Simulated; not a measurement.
# Band gap of ReS2 (layers cut from the bulk crystal) from density functionals to GW

Wanted: a ladder of band gaps for ReS2 (layers cut from the bulk crystal), from density functionals to G0W0.

Program: an electronic-structure code. Level of theory: density functionals, hybrids and G0W0, plane waves, PAW. Results are calculated unless marked as measured.

## 1. The structure

The cell holds 12 atoms: 8 S and 4 Re. Cell: a = 6.358 Å, b = 6.460 Å, c = 30.200 Å, α = 90.0°, β = 90.0°, γ = 61.2°. It derives from ReS2. Vacuum lies along c.

The structure was relaxed with PBE-D3(BJ). In the band run's own cell and settings the largest force is 0.10 eV/Å. The runs that relaxed it are not among those shown. Spin-orbit coupling is left out unless a step names it. The Coulomb interaction is cut off across the vacuum.

The logs state that the PAW files were generated under PBE.

## 2. PBE on the 3×3×1 mesh

Levels along a band path and on the mesh show where this functional puts the band edges.

This step: DFT, PBE, plane waves, PAW; PAW set soft_1.

The input, input.yaml:

```yaml
crystal:
  lattice:
    - [6.357665358, -0.0033767566, 0.0]
    - [3.1190911668, 5.6574047747, 0.0]
    - [0.0, 0.0, 30.2]
  atoms:
    - { symbol: S, position: [0.3582683423, 0.7692635597, 0.4419683551] }
    - { symbol: S, position: [0.8957908131, 0.7245980455, 0.4478436951] }
    - { symbol: S, position: [0.8586218764, 0.263152861, 0.4549781109] }
    - { symbol: S, position: [0.395811389, 0.2329638561, 0.4604979268] }
    - { symbol: Re, position: [0.6518401096, 0.6405335474, 0.4982297783] }
    - { symbol: Re, position: [0.2240202838, 0.6145324422, 0.4995560248] }
    - { symbol: Re, position: [0.2011098174, 0.042763961, 0.5004439227] }
    - { symbol: Re, position: [0.7732895946, 0.0167629048, 0.5017704558] }
    - { symbol: S, position: [0.0293191229, 0.4243345861, 0.5395020861] }
    - { symbol: S, position: [0.5665070909, 0.3941453228, 0.5450222655] }
    - { symbol: S, position: [0.5293389274, 0.9327025765, 0.552156292] }
    - { symbol: S, position: [0.0668624227, 0.8880363369, 0.5580316449] }
  periodic: [true, true, false]
kpoints:
  mp_grid: { grid: [3, 3, 1] }
  band_path:
    path:
      - [0, 0, 0]
      - [0.5, 0, 0]
      - [0.6666666666667, 0.3333333333333, 0]
      - [0, 0, 0]
    npoints: 10
hamiltonian:
  xc: pbe
  pseudopotentials: { kind: paw, paw: { folder: soft_1 } }
scf:
  occupations: { method: fermi_dirac, width: 0.02 }
  n_extra_bands: 8
output:
  eigenvalues: true
  forces: true
  stress: true
  write_density: true
  write_potential: true
  elf: true
  volumetric_format: npy
```

On the command line:

```console
$ dft run input.yaml --threads 3 --pin off --max-ram 92160MiB --backend cuda --events-out ev --progress --plain --runs-dir out --devices 1 --max-vram 13GiB
```

Numbers of over 12 decimals in the logs are rounded to 6 here.

What it wrote:

```text
Warning: the atoms were moved onto the symmetric positions of the space group found under crystal.symmetry.tolerance 1.0e-5 (fractional; no operation is sought that the atoms, as they stand in a round, miss by more than twice it, and no atom is moved by as much as it), and the run uses the moved positions. Before a round's move an operation carried an atom to 1.45e-5 Å from where it should land, the largest such dist [...]
scf.n_extra_bands = 8 over 54 filled bands (N_el = 108.0): the run solves 62 bands
GPUs: using 1 of 1 available (devices: 1).
Engine: dft, x86_64-unknown-linux-gnu
Pseudopotentials: kind: paw
Pseudopotential: S, paw, valence charge 6, recommended cutoff 420 eV (normal), soft_1/S.paw
Pseudopotential: Re, paw, valence charge 15, recommended cutoff 420 eV (normal), soft_1/Re.paw
Functional definition: PBE
  parameter kappa = 0.804
  parameter beta = 0.066725
  exchange = pbe_x(kappa = kappa, mu = beta*pi^2/3)
  correlation = pbe_c(beta = beta)
device memory: the entry about to start is reckoned to put 7.2 GiB on a device that reports 36.4 GiB free (of which the cap on the GPU budget leaves the run 13.0 GiB)
GPU FFT provider: cuFFT
GPU libraries: cuBLAS 13.8.2, cuFFT 12.4.0, cuSOLVER 12.3.4
Crystal: 12 atoms, lattice volume = 1086.548 Å³
Basis set: ecut = 420 eV, 21233 PW (Γ), exchange–correlation on 90×90×432 points (8 copies of the dense FFT grid, shifted against one another)
Bands: 62, of which v1, the nominal top of the filled ones, is band 54 counted from 1 (53 counted from 0)
Symmetry: 2 space group operations
Space group: P-1 (ITA 2), of the structure as read, at distance tolerance 1.0e-4 Å
k-points: 5 of 9
Non-local potential: S, projectors of the file, l = 0: 2, l = 1: 2, l = 2: 1
Non-local potential: Re, projectors of the file, l = 0: 3, l = 1: 2, l = 2: 2, l = 3: 1
PAW form: soft (Blöchl's): semilocal exchange-correlation on the pseudo side does not see the compensation charge
PAW one-centre angular grid: S, 110 points (default); XC on 64 Gauss nodes
PAW one-centre angular grid: Re, 590 points (default); XC on 64 Gauss nodes
Initial density: superposition of atomic densities (neutral atoms: chi_scale 0, normalization atom)
Initial wavefunctions: pseudopotential atomic-orbital guess
GPU buffer pool allocated for 437400 grid points (all kernels)
GPU transforms: local potential and band sums: pruned to the plane-wave sphere, on 45×45×216
Functional: x = pbe(κ = 0.804, μ = 0.219515), c = pbe(β = 0.066725)
SCF iter   1: F=—  HF=-50701.990444 eV  |F-HF|=—  |Δ(HF+E_count)|=         —  Δρ=2.10e-2  dr2=4.71e0  ethr=3.10e-3  ⟨swp⟩=14.6  Hψ=2203  notcnv=0
preconditioner: auto → Resta (q_TF=auto, 1.857 Å⁻¹)  ε∞=2.6  [insulator: Δε(μ)=1.516 eV  Ē_g=7.861 eV  σ=0.020 eV  W_gap=1.00  n_scr=106 (ndim 8)  ℏωp=9.8 eV  f_vac=0.768  D(μ)=0.00/eV (n_scr^D=0)  ε∞_Penn≈2.6  vacuum switching on, ρ_ref=4.5e-3 e/Å³]
SCF iter   2: F=—  HF=-50700.800689 eV  |F-HF|=—  |Δ(HF+E_count)|=    1.19e0  Δρ=9.27e-3  dr2=1.18e0  ethr=3.10e-3  ⟨swp⟩=3.6  Hψ=788  notcnv=0  defer=11
SCF iter   3: F=—  HF=-50700.733183 eV  |F-HF|=—  |Δ(HF+E_count)|=   6.75e-2  Δρ=6.76e-3  dr2=8.10e-1  ethr=1.10e-3  ⟨swp⟩=4.6  Hψ=638  notcnv=0  defer=11
SCF iter   4: F=—  HF=-50700.634561 eV  |F-HF|=—  |Δ(HF+E_count)|=   9.86e-2  Δρ=2.33e-3  dr2=7.42e-2  ethr=7.50e-4  ⟨swp⟩=4.4  Hψ=724  notcnv=0  defer=11
SCF iter   5: F=—  HF=-50700.644129 eV  |F-HF|=—  |Δ(HF+E_count)|=   9.57e-3  Δρ=2.33e-3  dr2=1.55e-1  ethr=6.87e-5  ⟨swp⟩=5.4  Hψ=843  notcnv=0  defer=11
SCF iter   6: F=—  HF=-50700.627701 eV  |F-HF|=—  |Δ(HF+E_count)|=   1.64e-2  Δρ=3.02e-4  dr2=1.51e-3  ethr=6.87e-5  ⟨swp⟩=3.4  Hψ=513  notcnv=0  defer=11
SCF iter   7: F=—  HF=-50700.627202 eV  |F-HF|=—  |Δ(HF+E_count)|=   4.99e-4  Δρ=1.27e-4  dr2=2.01e-4  ethr=1.40e-6  ⟨swp⟩=4.0  Hψ=805  notcnv=0  defer=11
SCF iter   8: F=—  HF=-50700.627307 eV  |F-HF|=—  |Δ(HF+E_count)|=   1.05e-4  Δρ=5.01e-5  dr2=2.81e-5  ethr=1.87e-7  ⟨swp⟩=3.2  Hψ=715  notcnv=0  defer=11
SCF iter   9: F=—  HF=-50700.627646 eV  |F-HF|=—  |Δ(HF+E_count)|=   3.39e-4  Δρ=1.29e-5  dr2=2.52e-6  ethr=2.60e-8  ⟨swp⟩=3.2  Hψ=684  notcnv=0  defer=11
SCF iter  10: F=—  HF=-50700.627646 eV  |F-HF|=—  |Δ(HF+E_count)|=   6.68e-8  Δρ=3.38e-6  dr2=1.77e-7  ethr=2.34e-9  ⟨swp⟩=3.4  Hψ=761  notcnv=0  defer=11
SCF iter  11: F=-50700.627646 eV  HF=-50700.627646 eV  |F-HF|=7.49e-10  |Δ(HF+E_count)|=   7.07e-9  Δρ=1.09e-6  dr2=1.73e-8  ethr=9.26e-11  ⟨swp⟩=33.0  Hψ=4188  notcnv=0
SCF 1 converged in 11 iterations: F = -50700.627646 eV  dr2 = 1.73e-8
[...]
device memory: the entry about to start is reckoned to put 5.3 GiB on a device that reports 37.1 GiB free (of which the cap on the GPU budget leaves the run 13.0 GiB)
NSCF: frozen V_eff on 31 k-points
SCF converged after 11 iterations
Free energy (F): -50700.627646 eV
Harris-Foulkes:  -50700.627646 eV  (|F-HF|=7.49e-10)
Internal energy: -50700.627646 eV  (E = F + TS)
E sigma→0 (E₀):  -50700.627646 eV
Fermi energy:    -5.059534 eV
--- Per-component energies (eV) ---
  E_band       = -2670.135573
  E_kinetic    = 2939.516039
  E_local      = -189806.027069  (includes V_loc(G=0)·N_el)
  E_nonlocal   = 597.203679
  E_hartree    = 93051.101971
  E_xc         = -2136.671543
  E_vxc        = -1821.200883  (∫ρ·V_xc dr)
  E_paw        = -39686.110007  (= ΣΔE_a)
  E_vpaw       = -681.803593  (= ΣTr[D̂ρ^β])
  E_aug_tail   = 0.000216  (compensation charges beyond the density's cutoff)
  E_ewald      = 84340.359068
  E_smearing   = -0.000000  (= −TS)
  E_closure    = 0.000000  (closes the sum)
  Σ components = -50700.627646   (vs F -50700.627646, Δ=0.00e0)
--- Forces (eV/Å), atoms counted from 1 ---
  atom   1  S     -0.00709560     0.01302742    -0.10365551
  atom   2  S      0.00602914     0.00090204    -0.09840331
  atom   3  S     -0.00367296     0.00557942    -0.08299996
  atom   4  S      0.00273417    -0.00496759    -0.07017251
  atom   5  Re     0.00053062    -0.00995945    -0.01328009
  atom   6  Re     0.00394025     0.00026998    -0.00133581
  atom   7  Re    -0.00394025    -0.00026998     0.00133581
  atom   8  Re    -0.00053062     0.00995945     0.01328009
  atom   9  S     -0.00273417     0.00496759     0.07017251
  atom  10  S      0.00367296    -0.00557942     0.08299996
  atom  11  S     -0.00602914    -0.00090204     0.09840331
  atom  12  S      0.00709560    -0.01302742     0.10365551
  max |Σ_I F_I| component: 1.73e-18 eV/Å
--- 2D stress c σ (N/m, compression-positive) ---
        1.602069      -0.006004       0.000000
       -0.006004       1.603199       0.000000
        0.000000       0.000000       0.000000
  P = ½ c Tr σ = 1.6026 N/m
--- Band table (eV; the first three rows and the last of 5) ---
  k-point 0: bands = [... 50 lower, -6.2318, -6.2065, -6.0565, -5.7954, -4.3257, -3.7289, -3.6283, -3.4997, ... 4 higher]
  k-point 1: bands = [... 50 lower, -6.5603, -6.3438, -5.9790, -5.8577, -4.0896, -3.7249, -3.6326, -3.5540, ... 4 higher]
  k-point 2: bands = [... 50 lower, -6.4504, -6.3952, -6.3248, -5.8932, -4.0516, -3.7195, -3.6160, -3.5358, ... 4 higher]
  k-point 4: bands = [... 50 lower, -6.5768, -6.4013, -6.2458, -6.1252, -4.0629, -3.9645, -3.6947, -3.4952, ... 4 higher]
```

It took 10 s on 1 × NVIDIA H100 80GB HBM3 (shared by 6 runs) with 3 threads of AMD EPYC 7R13 (Zen 3), shared host; peak memory 1.3 GiB; 11 s of CPU time.

Numbers from this step:

```yaml
filled_bands: 54
gap: 1.450 eV
valence_top_at: k = (0.133, 0.067, 0.000)
conduction_bottom_at: Γ
least_direct_gap: 1.470 eV
cell_height: 30.2 Å
thickness_between_outer_atoms: 3.505 Å
ionisation_potential_top_face: 5.776 eV
electron_affinity_top_face: 4.326 eV
```

Over mesh and path the gap is 1.450 eV, from k = (0.133, 0.067, 0.000) to k = Γ. The least direct gap found is 1.470 eV, at k = Γ. On the 3×3×1 mesh alone the same run gives 1.470 eV, so that mesh misses an edge of PBE: 1.470 − 1.450 = +0.020 eV. The program's warnings for this run: structure snapped to symmetry.

## 3. PBE+SOC on the 6×6×1 mesh

This run has two-component orbitals with spin-orbit coupling.

This step: DFT, PBE with spin-orbit coupling, plane waves, PAW; PAW set soft_1.

Changes to input.yaml since step 2:

```diff
@@ -20,3 +20,3 @@
 kpoints:
-  mp_grid: { grid: [3, 3, 1] }
+  mp_grid: { grid: [6, 6, 1] }
   band_path:
@@ -30,6 +30,9 @@
   xc: pbe
-  pseudopotentials: { kind: paw, paw: { folder: soft_1 } }
+  pseudopotentials: { kind: paw_fr, paw: { folder: soft_1 } }
 scf:
-  occupations: { method: fermi_dirac, width: 0.02 }
-  n_extra_bands: 8
+  occupations: { method: fixed }
+  n_extra_bands: 16
+magnetization:
+  noncollinear: true
+  spin_orbit: true
 output:
@@ -38,5 +41 @@
   stress: true
-  write_density: true
-  write_potential: true
-  elf: true
-  volumetric_format: npy
```

What it wrote:

```text
[...]
GPUs: using 1 of 1 available (devices: 1).
[...]
non-collinear run that drives no moment, with spin-orbit: no starting moment large enough to seed its density (crystal.atoms[].spin), no starting occupations that ask for one, no magnetisation constraint and no magnetic field, so the semilocal B_xc is pinned to zero
[...]
GPU FFT provider: cuFFT
GPU libraries: cuBLAS 13.8.2, cuFFT 12.4.0, cuSOLVER 12.3.4
Crystal: 12 atoms, lattice volume = 1086.548 Å³
Basis set: ecut = 420 eV, 21233 PW (Γ), exchange–correlation on 90×90×432 points (8 copies of the dense FFT grid, shifted against one another)
Bands: 124, of which v1, the nominal top of the filled ones, is band 108 counted from 1 (107 counted from 0)
Symmetry: 2 space group operations + 2 with time reversal
[...]
k-points: 20 of 36
[...]
atom   8  Re     0.02481115     0.00187094     0.02027879
  atom   9  S      0.00137505     0.00150480     0.05952333
  atom  10  S     -0.00304172    -0.00249998     0.08959493
  atom  11  S     -0.00306040     0.01153740     0.10693844
  atom  12  S     -0.00037124    -0.00706010     0.12468307
  max |Σ_I F_I| component: 2.78e-17 eV/Å
--- 2D stress c σ (N/m, compression-positive) ---
        1.645431      -0.014927       0.000000
       -0.014927       1.633523       0.000000
        0.000000       0.000000       0.000000
  P = ½ c Tr σ = 1.6395 N/m
--- Band table (eV; the first three rows and the last of 20) ---
  k-point 0: bands = [... 104 lower, -6.0157, -6.0157, -5.7133, -5.7133, -4.3647, -4.3647, -3.7817, -3.7817, ... 12 higher]
  k-point 1: bands = [... 104 lower, -5.9647, -5.9647, -5.7342, -5.7342, -4.2582, -4.2582, -3.7870, -3.7870, ... 12 higher]
  k-point 2: bands = [... 104 lower, -6.0255, -6.0255, -5.7372, -5.7372, -4.1232, -4.1232, -3.8100, -3.8100, ... 12 higher]
  k-point 19: bands = [... 104 lower, -6.2131, -6.2131, -6.0646, -6.0646, -4.0915, -4.0915, -3.8423, -3.8423, ... 12 higher]
[key lines of the parts left out:]
SCF converged after 11 iterations
Magnetization: |M| = 0.0000 μB,  M = (+0.0000, +0.0000, +0.0000) μB
Free energy (F): -50808.154820 eV
Fermi energy:    -5.713294 eV
```

It took 25 s on 1 × NVIDIA H100 80GB HBM3 (shared by 6 runs) with 3 threads; peak memory 4 GiB; 51 s of CPU time.

Numbers from this step:

- filled bands: 108
- gap: 1.345 eV
- valence top at: k = (0.067, 0.033, 0.000)
- conduction bottom at: Γ
- least direct gap: 1.349 eV
- cell height: 30.2 Å
- thickness between outer atoms: 3.505 Å
- ionisation potential (top face): 5.710 eV
- electron affinity (top face): 4.365 eV

Over mesh and path the gap is 1.345 eV, from k = (0.067, 0.033, 0.000) to k = Γ. The least direct gap found is 1.349 eV, at k = Γ. On the 6×6×1 mesh alone the same run gives 1.349 eV, so that mesh misses an edge of PBE+SOC: 1.349 − 1.345 = +0.004 eV. PBE+SOC against PBE: 1.345 − 1.450 = −0.105 eV. The runs also differ in mesh (3×3×1 and 6×6×1), and the valence top lies at another k point, so how much of this comes from spin-orbit coupling alone is not known. The program's warnings for this run: structure snapped to symmetry.

## 4. r2SCAN on the 6×6×1 mesh

r2SCAN is a meta-GGA: it depends on the kinetic-energy density as well as on the density and its gradient.

This step: DFT, r2SCAN, plane waves, PAW; PAW set soft_1.

Changes to input.yaml since step 3:

```diff
@@ -23,16 +23,13 @@
     path:
-      - [0, 0, 0]
-      - [0.5, 0, 0]
-      - [0.6666666666667, 0.3333333333333, 0]
-      - [0, 0, 0]
-    npoints: 10
+      - [0.0, 0.0, 0.0]
+      - [0.5, 0.0, 0.0]
+      - [0.6666666667, 0.3333333333, 0.0]
+      - [0.1333333333, 0.0666666667, 0.0]
+    npoints: 1
 hamiltonian:
-  xc: pbe
-  pseudopotentials: { kind: paw_fr, paw: { folder: soft_1 } }
+  xc: r2scan
+  pseudopotentials: { kind: paw, paw: { folder: soft_1 } }
 scf:
   occupations: { method: fixed }
-  n_extra_bands: 16
-magnetization:
-  noncollinear: true
-  spin_orbit: true
+  n_extra_bands: 8
 output:
```

What it wrote:

```text
[...]
GPUs: using 1 of 1 available (devices: 1).
[...]
GPU FFT provider: cuFFT
GPU libraries: cuBLAS 13.8.2, cuFFT 12.4.0, cuSOLVER 12.3.4
Crystal: 12 atoms, lattice volume = 1086.548 Å³
Basis set: ecut = 500 eV, 27579 PW (Γ), exchange–correlation on 192×192×900 points (64 copies of the dense FFT grid, shifted against one another)
[...]
k-point 0: bands = [... 50 lower, -6.4970, -6.4501, -6.3253, -6.0204, -4.4326, -3.8221, -3.7378, -3.6048, ... 4 higher]
  k-point 1: bands = [... 50 lower, -6.7134, -6.6082, -6.1608, -6.0989, -4.3198, -3.8170, -3.7320, -3.4888, ... 4 higher]
  k-point 2: bands = [... 50 lower, -6.8268, -6.5877, -6.2215, -6.1063, -4.1771, -3.8310, -3.7215, -3.6252, ... 4 higher]
  k-point 19: bands = [... 50 lower, -6.6189, -6.5992, -6.5191, -6.3583, -4.1566, -3.9334, -3.8756, -3.6912, ... 4 higher]
[key lines of the parts left out:]
SCF converged after 11 iterations
Free energy (F): -50781.944116 eV
Fermi energy:    -6.009130 eV
P = ½ c Tr σ = 0.2292 N/m
```

Run time: 17 s. Hardware: 1 × NVIDIA H100 80GB HBM3 (shared by 6 runs) with 3 threads; peak memory 2.5 GiB; 20 s of CPU time.

Numbers from this step:

| Item | Value |
| --- | --- |
| gap | 1.573 eV |
| valence top at | k = (0.133, 0.067, 0.000) |
| conduction bottom at | Γ |
| least direct gap | 1.588 eV |
| ionisation potential (top face) | 6.005 eV |
| electron affinity (top face) | 4.433 eV |

Over mesh and listed points the gap is 1.573 eV, from k = (0.133, 0.067, 0.000) to k = Γ. The least direct gap found is 1.588 eV, at k = Γ. On the 6×6×1 mesh alone the same run gives 1.576 eV, so that mesh misses an edge of r2SCAN: 1.576 − 1.573 = +0.003 eV. r2SCAN against PBE: 1.573 − 1.450 = +0.123 eV. The runs also differ in mesh (3×3×1 and 6×6×1) and plane-wave cutoff (420 eV and 500 eV), so how much of this comes from the functional alone is not known. The program's warnings for this run: structure snapped to symmetry.

## 5. HSE06 on the 3×3×1 mesh

HSE06 mixes in a quarter of exact exchange at short range.

This step: DFT, HSE06, plane waves, PAW; PAW set soft_1.

Changes to input.yaml since step 4:

```diff
@@ -20,3 +20,3 @@
 kpoints:
-  mp_grid: { grid: [6, 6, 1] }
+  mp_grid: { grid: [3, 3, 1] }
   band_path:
@@ -29,3 +29,3 @@
 hamiltonian:
-  xc: r2scan
+  xc: hse06
   pseudopotentials: { kind: paw, paw: { folder: soft_1 } }
@@ -34,5 +34,4 @@
   n_extra_bands: 8
+  convergence: { dr2_threshold: 1.0e-10 }
 output:
   eigenvalues: true
-  forces: true
-  stress: true
```

What it wrote:

```text
[...]
GPUs: using 1 of 1 available (devices: 1).
[...]
davidson cushion auto → on  (no smearing: the cushion is to keep the highest requested band from converging to the state above it; pin scf.eigensolver.cushion to override)
[...]
GPU FFT provider: cuFFT
GPU libraries: cuBLAS 13.8.2, cuFFT 12.4.0, cuSOLVER 12.3.4
Crystal: 12 atoms, lattice volume = 1086.548 Å³
Basis set: ecut = 420 eV, 21233 PW (Γ)
[...]
k-point 0: bands = [... 50 lower, -6.8481, -6.7750, -6.6533, -6.3409, -4.2503, -3.5569, -3.4606, -3.3210, ... 4 higher]
  k-point 1: bands = [... 50 lower, -7.2036, -6.9589, -6.5656, -6.4284, -3.9698, -3.5830, -3.4508, -3.3349, ... 4 higher]
  k-point 2: bands = [... 50 lower, -7.0765, -7.0288, -6.9427, -6.4792, -3.9075, -3.5466, -3.4621, -3.3511, ... 4 higher]
  k-point 4: bands = [... 50 lower, -7.2359, -7.0116, -6.8683, -6.7454, -3.9491, -3.7927, -3.5189, -3.2766, ... 4 higher]
  the weakly bound empty levels are not read free of the cell's end (exact_exchange)
[key lines of the parts left out:]
Free energy (F): -50709.207874 eV
Fermi energy:    -6.340905 eV
```

Run time: 61 s. Hardware: 1 × NVIDIA H100 80GB HBM3 (shared by 6 runs) with 3 threads; peak memory 2.4 GiB; 87 s of CPU time.

This step gave:

```yaml
gap: 2.081 eV
valence_top_at: k = (0.133, 0.067, 0.000)
conduction_bottom_at: Γ
least_direct_gap: 2.091 eV
ionisation_potential_top_face: 6.331 eV
electron_affinity_top_face: 4.250 eV
exact_exchange_fraction: 0.25
```

Over mesh and listed points the gap is 2.081 eV, from k = (0.133, 0.067, 0.000) to k = Γ. The least direct gap found is 2.091 eV, at k = Γ. On the 3×3×1 mesh alone the same run gives 2.091 eV, so that mesh misses an edge of HSE06: 2.091 − 2.081 = +0.010 eV. HSE06 against PBE: 2.081 − 1.450 = +0.631 eV, with the same mesh, files and cutoff, and both edges at the same k points. The program's warnings for this run: structure snapped to symmetry.

(Part 1 of 2 ends here.)

[Paths, hosts, dates, memory and timing lines, banners, echoed tables and standing remarks are left out of the program output.]

[Logs are printed without paths, hosts, clocks, repeated set-up lines and the standing remarks that a program may print on its own settings, such as how far it seeks lower states.]

[Runs of the session that timed out or met a known fault of the program may be left out.]

[Cells called generated may have been cut or substituted from an entry of the Crystallography Open Database or the Materials Project.]

[Hosts, paths, dates, database ids (printed as entryN), source tags and the programs' standing remarks are cut or masked in the printed files.]
